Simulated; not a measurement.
# T-GeI2: band edges from 1 to 3 sheets (PBEsol)

How do the band edges of T-GeI2 move as sheets are stacked?

All values are computed: unnamed code, PBEsol, plane waves, scalar-relativistic unless marked; slabs or sheets with vacuum, the vacuum level from the planar mean of the electrostatic potential.

| sheets | ionisation potential (eV) | affinity (eV) | gap (eV) | gap on the path |
| --- | --- | --- | --- | --- |
| 1 | 5.62 | 3.55 | 2.07 | indirect, from a point between K and Γ to Γ |
| 2 | 5.56 | 3.61 | 1.95 | indirect, from a point between K and Γ to Γ |
| 3 | 5.48 | 3.64 | 1.84 | nearly direct (the least direct gap, at Γ, is within 0.03 eV) |

From 1 to 3 sheets the gap goes from 2.07 to 1.84 eV: the valence top moves up by 0.14 eV and the conduction bottom down by 0.09 eV. Most of the change is in the valence band. Levels whose orbitals reach out of the sheet split into bonding and antibonding partners across the gap between sheets, and the partner nearer the gap forms the new edge.

Kohn–Sham gaps are too small, and the added screening by further sheets, which shifts true quasiparticle edges, is missing.

Wall times in the study that this comes from, which may hold more runs than are used here (GeI2, k-mesh 6×6×1, cutoff 420 eV), on shared hosts:

| run | level | atoms | hardware | wall time |
| --- | --- | --- | --- | --- |
| relaxation of atoms | PBEsol+D3(BJ) | 3 | 4 threads of Arm Neoverse V1 | 3.7 s |
| SCF, states at listed k-points, fields at the nuclei and DOS | PBEsol | 3 | 4 threads of Arm Neoverse V1 | 6 s |
| relaxation of atoms | PBEsol+D3(BJ) | 6 | 2 threads of Arm Neoverse V2 | 12 s |
| SCF, states at listed k-points, fields at the nuclei and DOS | PBEsol | 6 | 2 threads of Arm Neoverse V2 | 27 s |
| relaxation of atoms | PBEsol+D3(BJ) | 9 | 4 threads of Arm Neoverse V1 | 16 s |
| SCF, states at listed k-points, fields at the nuclei and DOS | PBEsol | 9 | 4 threads of Arm Neoverse V1 | 38 s |
